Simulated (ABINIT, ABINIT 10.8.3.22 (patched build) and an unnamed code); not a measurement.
**Excitons of CsH (Fm-3m): kernels and approximations**

Aim: the absorption spectrum of CsH (Fm-3m) with electron-hole interaction, and what each part of the kernel does.

Calculated with ABINIT 10.8.3.22 (patched build) and the unnamed code; LDA and many-body steps on it, plane waves.

Most raw output is cut from this account.

The database entry behind the starting cell differs from later determinations by our own check (0.1 to 0.3 % short, probably kX units), so it need not match the best structure at ambient conditions.

### 1. The starting structure

Symmetry: Fm-3m, No. 225, cubic system. Conventional cell: a = 6.376 Å, b = 6.376 Å, c = 6.376 Å, α = 90.00°, β = 90.00°, γ = 90.00°. Nearest to Cs lie 6 H at 3.19 Å. Nearest to H lie 6 Cs at 3.19 Å. Farther neighbours are not listed.

The cell and positions come from the Crystallography Open Database and are kept as given unless a step says otherwise. Spin-orbit coupling is left out unless a step names it.

### 2. Empty states on the mesh, 4×4×4 mesh, 40 bands

This step: ABINIT 10.8.3.22 (patched build); DFT, LDA, plane waves, norm-conserving pseudopotentials.

The sums over transitions need many empty states on a uniform mesh; this step solves for them.

run.abi

```
acell 3*1.0 Angstrom
rprim 
  -0.000000000000 3.188000000000 3.188000000000
  3.188000000000 -0.000000000000 3.188000000000
  3.188000000000 3.188000000000 -0.000000000000
ntypat 2
znucl 55 1
natom 2
typat 1 2
xred 
  0.000000000000 0.000000000000 0.000000000000
  0.500000000000 0.500000000000 0.500000000000
pp_dirpath "pseudos"
pseudos "Cs.upf, H.upf"
ecut 31
ngkpt 4 4 4
nshiftk 1
shiftk 0 0 0
kptopt 1
chksymbreak 0
iscf -2
irdden 1
istwfk *1
nband 40
nbdbuf 4
tolwfr 1e-09
nstep 60
prtvol 0
indata_prefix "in"
outdata_prefix "out"
tmpdata_prefix "tmp"
```

Launch:

```sh
$ abinit run.abi > log
```

Numbers from this step:

```yaml
gap: 1.956 eV
k_of_the_valence_top: 0.5, 0, 0
k_of_the_conduction_bottom: 0.5, 0, 0
least_direct_gap: 1.956 eV
k_points_computed: 8
lowest_point_of_the_top_converged_band_above_the_valence_top: 25.21 eV
```

On this mesh the gap is 1.956 eV.

The density comes from a self-consistent run that is not shown.

### 3. Screening, 4×4×4 mesh, 36 bands, screening to 98 eV

The RPA dielectric matrix is built and inverted for each q.

This step: RPA screening on LDA, plane waves, norm-conserving pseudopotentials.

run.abi, as its differences from that of step 2:

```diff
@@ -20,10 +20,11 @@
 chksymbreak 0
-iscf -2
-irdden 1
 istwfk *1
-nband 40
-nbdbuf 4
-tolwfr 1e-09
-nstep 60
-prtvol 0
+occopt 1
+irdwfk 1
+optdriver 3
+nband 36
+ecuteps 3.6
+inclvkb 2
+awtr 1
+symchi 1
 indata_prefix "in"
```

Launch:

```sh
$ abinit run.abi > log
```

Numbers from this step:

```
ε∞ with local fields, on this mesh, along the program's q direction : 3.241
the same without local fields                                       : 3.755
plasma frequency                                                    : 14.59 eV
plane waves in the screening matrix                                 : 137
```

Local fields lower ε∞ by 14 %.

### 4. Self-energy, 4×4×4 mesh, 36 bands, screening to 98 eV

The self-energy is evaluated for the states that the input lists, and the levels follow from it, in one-shot runs by the linearised quasiparticle equation.

This step: G0W0 on LDA, plane waves, norm-conserving pseudopotentials.

run.abi, as its differences from that of step 3:

```diff
@@ -23,8 +23,17 @@
 irdwfk 1
-optdriver 3
+optdriver 4
 nband 36
+gwcalctyp 0
+ecutsigx 31
+symsigma 1
+nkptgw 2
+kptgw 
+  0.5000000000 0.0000000000 0.0000000000
+  0.0000000000 0.0000000000 0.0000000000
+bdgw 
+  3 8
+  2 8
 ecuteps 3.6
-inclvkb 2
-awtr 1
-symchi 1
+irdscr 1
+ppmodel 1
 indata_prefix "in"
```

Launch:

```sh
$ abinit run.abi > log
```

This step gave:

| Property | Result |
| --- | --- |
| G0W0 gap on the points computed | 3.983 eV |
| starting gap on the mesh | 1.956 eV |
| k of the valence top | 0.5, 0, 0 |
| k of the conduction bottom | 0.5, 0, 0 |
| least direct G0W0 gap on the computed points | 3.983 eV |

The gap on the mesh goes from 1.96 eV to 3.98 eV, a correction of +2.03 eV.

The gap opens by 2.027 eV; the next steps shift the empty bands rigidly by 2.027 eV.

### 5. Excitons

Optical absorption needs the electron-hole interaction, solved here in a basis of vertical transitions on the mesh.

This step: Bethe-Salpeter equation on LDA with a scissors shift, plane waves, norm-conserving pseudopotentials.

run.abi, as its differences from that of step 4:

```diff
@@ -23,17 +23,17 @@
 irdwfk 1
-optdriver 4
-nband 36
-gwcalctyp 0
-ecutsigx 31
-symsigma 1
-nkptgw 2
-kptgw 
-  0.5000000000 0.0000000000 0.0000000000
-  0.0000000000 0.0000000000 0.0000000000
-bdgw 
-  3 8
-  2 8
+optdriver 99
+bs_calctype 1
+mbpt_sciss 2.027 eV
+bs_loband 4
+nband 11
+bs_exchange_term 1
+bs_coulomb_term 11
+bs_coupling 0
+bs_algorithm 1
+bs_freq_mesh 0 10 0.1 eV
+zcut 0.15 eV
 ecuteps 3.6
+ecutwfn 15.5
+inclvkb 2
 irdscr 1
-ppmodel 1
 indata_prefix "in"
```

Launch:

```sh
$ abinit run.abi > log
```

Numbers from this step:

| Quantity | Value |
| --- | --- |
| direct gap of the transition levels | 3.983 eV |
| transitions in the window | 768 |
| first strong exciton (over a fiftieth of the strongest listed) | 3.190 eV |
| lowest state | 3.190 eV |
| binding of the lowest state below the direct gap | 0.7928 eV |
| Coulomb term of one mesh cell | 0.7855 eV |

The binding is 1.0 times the screened Coulomb term of one mesh cell (0.79 eV), so it is not shown settled.

The lowest state lies at 3.190 eV, 0.793 eV under the direct gap.

Lines within 3 meV are set at the lowest of them, and the highest group, which the list may cut short, is left out. Exciton lines, with heights relative to the strongest:

| position (eV) | lines merged | oscillator strength, relative |
| --- | --- | --- |
| 3.190 | 2 | 100 |
| 3.206 | 1 | 0.2 |
| 3.240 | 1 | 32 |
| 4.518 | 1 | 51 |
| 4.523 | 1 | 56 |
| 4.559 | 1 | 55 |
| 4.663 | 1 | 2.4 |
| 4.683 | 1 | 0.2 |
| 4.687 | 1 | 0.5 |
| 4.696 | 1 | 20 |
| 4.702 | 4 | 0.2 |

Mean over the three Cartesian directions of q; broadening 0.15 eV; transition window only. Limits: finite bands, cutoff and mesh; no spin-orbit coupling; exciton not shown settled in the k mesh. The ε₂ by photon energy; read off at these points:

| photon energy (eV) | BSE | no electron-hole interaction | Kohn-Sham, no shift |
| --- | --- | --- | --- |
| 0.00 | 0 | 0 | 0 |
| 0.30 | 0.00657 | 0.0033 | 0.0174 |
| 0.50 | 0.0112 | 0.0056 | 0.0308 |
| 0.80 | 0.0189 | 0.0093 | 0.0582 |
| 1.10 | 0.0282 | 0.0134 | 0.107 |
| 1.40 | 0.0404 | 0.0182 | 0.231 |
| 1.60 | 0.0512 | 0.0219 | 0.482 |
| 1.90 | 0.0749 | 0.0289 | 2.62 |
| 2.20 | 0.117 | 0.0382 | 0.898 |
| 2.40 | 0.169 | 0.0467 | 0.433 |
| 2.70 | 0.367 | 0.0655 | 0.356 |
| 3.00 | 1.43 | 0.0993 | 0.633 |
| 3.20 | 3.82 | 0.142 | 1.48 |
| 3.50 | 0.930 | 0.306 | 4.19 |
| 3.80 | 0.495 | 1.23 | 1.62 |
| 4.10 | 0.738 | 1.91 | 0.729 |
| 4.30 | 1.66 | 0.652 | 0.961 |
| 4.50 | 4.92 | 0.388 | 2.10 |
| 4.60 | 4.75 | 0.356 | 2.71 |
| 4.90 | 2.02 | 0.461 | 3.24 |
| 5.10 | 1.16 | 0.826 | 3.01 |
| 5.40 | 0.861 | 4.04 | 1.77 |
| 5.70 | 2.44 | 2.70 | 5.34 |
| 5.80 | 3.47 | 1.85 | 3.74 |
| 5.90 | 3.15 | 1.17 | 2.39 |
| 6.20 | 2.95 | 0.754 | 2.64 |
| 6.50 | 2.16 | 1.86 | 1.43 |
| 6.80 | 3.59 | 2.84 | 0.843 |
| 6.90 | 4.33 | 3.31 | 0.900 |
| 7.00 | 3.79 | 2.96 | 1.25 |
| 7.30 | 1.30 | 1.84 | 1.44 |
| 7.60 | 1.71 | 3.53 | 1.10 |
| 7.80 | 1.29 | 4.28 | 0.516 |
| 8.10 | 0.786 | 2.13 | 0.492 |
| 8.40 | 1.91 | 1.83 | 0.474 |
| 8.50 | 1.91 | 1.46 | 0.373 |
| 8.60 | 1.27 | 1.36 | 0.360 |
| 8.90 | 0.726 | 0.863 | 0.937 |
| 9.20 | 0.331 | 2.26 | 1.25 |
| 9.50 | 0.598 | 1.17 | 0.462 |
| 9.70 | 0.389 | 0.814 | 0.332 |
| 10.00 | 0.451 | 0.444 | 0.481 |

### 6. Triplet (no exchange term)

run.abi, as its differences from that of step 5:

```diff
@@ -27,4 +27,4 @@
 bs_loband 4
-nband 11
-bs_exchange_term 1
+nband 8
+bs_exchange_term 0
 bs_coulomb_term 11
@@ -32,3 +32,3 @@
 bs_algorithm 1
-bs_freq_mesh 0 10 0.1 eV
+bs_freq_mesh 0 8 0.05 eV
 zcut 0.15 eV
```

Launch:

```sh
$ abinit run.abi > log
```

The lowest triplet lies at 3.151 eV; without spin-orbit coupling triplets are dark, so no spectrum is read.

### 7. Beyond Tamm-Dancoff

run.abi, as its differences from that of step 6:

```diff
@@ -28,5 +28,5 @@
 nband 8
-bs_exchange_term 0
+bs_exchange_term 1
 bs_coulomb_term 11
-bs_coupling 0
+bs_coupling 1
 bs_algorithm 1
```

Launch:

```sh
$ abinit run.abi > log
```

Numbers from this step:

```
direct gap of the transition levels              : 3.983 eV
transitions in the window                        : 384
lowest state                                     : 3.19 eV
binding of the lowest state below the direct gap : 0.7930 eV
Coulomb term of one mesh cell                    : 0.7855 eV
```

The binding is 1.0 times the screened Coulomb term of one mesh cell (0.79 eV), so it is not shown settled.

The lowest state lies at 3.190 eV, 0.793 eV under the direct gap.

The ε₂ has structure finer than the step of the table below, so its rows give means over 0.25 eV, whole bins alone (the curve runs from 0 to 7.95 eV). Peaks (eV: height): BSE 3.200: 3.71, 4.550: 4.92, 5.850: 3.10, 6.950: 3.95; no electron-hole interaction 4.000: 2.95, 5.450: 4.67, 6.900: 3.29, 7.700: 5.24; Kohn-Sham, no shift 1.950: 2.97, 3.450: 4.68, 4.850: 3.26, 5.700: 5.30.

Mean over the three Cartesian directions of q; broadening 0.15 eV; transition window only. Limits: finite bands, cutoff and mesh; no spin-orbit coupling; exciton not shown settled in the k mesh. ε₂ against photon energy; means over each step:

| photon energy (eV) | BSE | no electron-hole interaction | Kohn-Sham, no shift |
| --- | --- | --- | --- |
| 0.25 | 0.00502 | 0.00263 | 0.0141 |
| 0.50 | 0.0103 | 0.00533 | 0.0305 |
| 0.75 | 0.0162 | 0.00820 | 0.0524 |
| 1.00 | 0.0230 | 0.0114 | 0.0870 |
| 1.25 | 0.0314 | 0.0149 | 0.155 |
| 1.50 | 0.0425 | 0.0191 | 0.342 |
| 1.75 | 0.0579 | 0.0241 | 1.20 |
| 2.00 | 0.0816 | 0.0304 | 2.37 |
| 2.25 | 0.122 | 0.0388 | 0.787 |
| 2.50 | 0.207 | 0.0505 | 0.377 |
| 2.75 | 0.447 | 0.0683 | 0.379 |
| 3.00 | 1.57 | 0.0984 | 0.669 |
| 3.25 | 2.98 | 0.159 | 2.20 |
| 3.50 | 1.00 | 0.321 | 3.93 |
| 3.75 | 0.499 | 1.04 | 2.05 |
| 4.00 | 0.566 | 2.45 | 0.851 |
| 4.25 | 1.32 | 0.909 | 0.889 |
| 4.50 | 4.01 | 0.400 | 2.04 |
| 4.75 | 2.85 | 0.376 | 2.83 |
| 5.00 | 1.55 | 0.618 | 3.01 |
| 5.25 | 0.799 | 1.90 | 2.08 |
| 5.50 | 1.00 | 4.01 | 2.68 |
| 5.75 | 2.47 | 2.25 | 4.23 |
| 6.00 | 2.72 | 0.911 | 2.12 |
| 6.25 | 2.57 | 0.844 | 2.23 |
| 6.50 | 1.95 | 1.89 | 0.999 |
| 6.75 | 2.48 | 2.77 | 0.397 |
| 7.00 | 3.29 | 3.05 | 0.214 |
| 7.25 | 1.39 | 2.21 | 0.144 |
| 7.50 | 1.48 | 2.41 | 0.108 |
| 7.75 | 0.882 | 4.39 | 0.0874 |

### 8. RPA with local fields (no direct term)

run.abi, as its differences from that of step 7:

```diff
@@ -27,8 +27,8 @@
 bs_loband 4
-nband 8
+nband 11
 bs_exchange_term 1
-bs_coulomb_term 11
-bs_coupling 1
-bs_algorithm 1
-bs_freq_mesh 0 8 0.05 eV
+bs_coulomb_term 0
+bs_coupling 0
+bs_algorithm 2
+bs_freq_mesh 0 10 0.1 eV
 zcut 0.15 eV
@@ -38,2 +38,4 @@
 irdscr 1
+bs_haydock_niter 300
+bs_haydock_tol -0.02 0
 indata_prefix "in"
```

Launch:

```sh
$ abinit run.abi > log
```

This step gave:

| Item | Value |
| --- | --- |
| direct gap of the transition levels | 3.983 eV |
| transitions in the window | 768 |

### 9. Dielectric constant by perturbation theory

This step: unnamed code; DFT, LDA, linear response to an electric field, plane waves, PAW.

The response to a uniform field gives ε∞, a yardstick for the screening that GW builds on its mesh.

input.yaml

```yaml
crystal:
  lattice:
    - [0.0, 3.188, 3.188]
    - [3.188, 0.0, 3.188]
    - [3.188, 3.188, 0.0]
  atoms:
    - { symbol: Cs, position: [0.0, 0.0, 0.0] }
    - { symbol: H, position: [0.5, 0.5, 0.5] }
kpoints:
  mp_grid: { grid: [6, 6, 6] }
hamiltonian:
  xc: lda
scf:
  occupations: { method: fixed }
dielectric: {}
```

Launch:

```sh
$ dft run input.yaml --threads 1 --pin off --max-ram 1382MiB --backend cpu --events-out ev --progress --plain --runs-dir out
```

Wall time 12 s (1 thread); peak memory 0.36 GiB.

The field response gives a mean ε∞ of 3.28, which the model screening below takes as its input.

### 10. Model screening

This step: ABINIT 10.8.3.22 (patched build); Bethe-Salpeter equation on LDA with a scissors shift, plane waves, norm-conserving pseudopotentials.

run.abi, as its differences from that of step 8:

```diff
@@ -29,3 +29,3 @@
 bs_exchange_term 1
-bs_coulomb_term 0
+bs_coulomb_term 21
 bs_coupling 0
@@ -37,3 +37,4 @@
 inclvkb 2
-irdscr 1
+mdf_epsinf 3.28
+irdden 1
 bs_haydock_niter 300
```

Launch:

```sh
$ abinit run.abi > log
```

Numbers from this step:

- direct gap of the transition levels: 3.983 eV
- transitions in the window: 768
- Coulomb term of one mesh cell: 0.7762 eV

### 11. Empty states on the mesh, 4×4×4 mesh, 19 bands

This step: DFT, LDA, plane waves, norm-conserving pseudopotentials.

run.abi

```
acell 3*1.0 Angstrom
rprim 
  -0.000000000000 3.188000000000 3.188000000000
  3.188000000000 -0.000000000000 3.188000000000
  3.188000000000 3.188000000000 -0.000000000000
ntypat 2
znucl 55 1
natom 2
typat 1 2
xred 
  0.000000000000 0.000000000000 0.000000000000
  0.500000000000 0.500000000000 0.500000000000
pp_dirpath "pseudos"
pseudos "Cs.upf, H.upf"
ecut 31
ngkpt 4 4 4
nshiftk 1
shiftk 0.11 0.21 0.31
kptopt 3
chksymbreak 0
iscf -2
irdden 1
istwfk *1
nband 19
nbdbuf 4
tolwfr 1e-09
nstep 60
prtvol 0
indata_prefix "in"
outdata_prefix "out"
tmpdata_prefix "tmp"
```

Launch:

```sh
$ abinit run.abi > log
```

Numbers from this step:

- gap: 2.112 eV
- k of the valence top: -0.4725, 0.0525, 0.0775
- k of the conduction bottom: -0.4725, 0.0525, 0.0775
- least direct gap: 2.112 eV
- k points computed: 64
- lowest point of the top converged band, above the valence top: 9.585 eV

On this mesh the gap is 2.112 eV.

### 12. Shifted k mesh (4×4×4)

This step: Bethe-Salpeter equation on LDA with a scissors shift, plane waves, norm-conserving pseudopotentials.

run.abi, as its differences from that of step 11:

```diff
@@ -20,10 +20,23 @@
 chksymbreak 0
-iscf -2
+istwfk *1
+occopt 1
+irdwfk 1
+optdriver 99
+bs_calctype 1
+mbpt_sciss 2.027 eV
+bs_loband 4
+nband 11
+bs_exchange_term 1
+bs_coulomb_term 21
+bs_coupling 0
+bs_algorithm 2
+bs_freq_mesh 0 10 0.1 eV
+zcut 0.15 eV
+ecuteps 3
+ecutwfn 15.5
+inclvkb 2
+mdf_epsinf 3.28
 irdden 1
-istwfk *1
-nband 19
-nbdbuf 4
-tolwfr 1e-09
-nstep 60
-prtvol 0
+bs_haydock_niter 300
+bs_haydock_tol -0.02 0
 indata_prefix "in"
```

Launch:

```sh
$ abinit run.abi > log
```

Numbers from this step:

```yaml
direct_gap_of_the_transition_levels: 4.139 eV
transitions_in_the_window: 768
coulomb_term_of_one_mesh_cell: 0.7762 eV
```

(Continued in part 2 of 2.)

[Paths, hosts, dates, memory and timing lines, banners, echoed tables and standing remarks are left out of the program output.]

[Logs are printed without paths, hosts, clocks, repeated set-up lines and the standing remarks that a program may print on its own settings, such as how far it seeks lower states.]

[Runs of the session that timed out or met a known fault of the program may be left out.]

[Hosts, paths, dates, database ids (printed as entryN), source tags and the programs' standing remarks are cut or masked in the printed files.]

[G0W0 gaps are taken among the corrected bands and points alone; a level outside them can change the order at an edge.]

[Where the unnamed code stands beside ABINIT at settings called matched, ABINIT's density can come from a denser mesh and the files from another edition; pairs whose starting gaps differed by over 0.03 eV were left out, so agreement reads better than it is.]
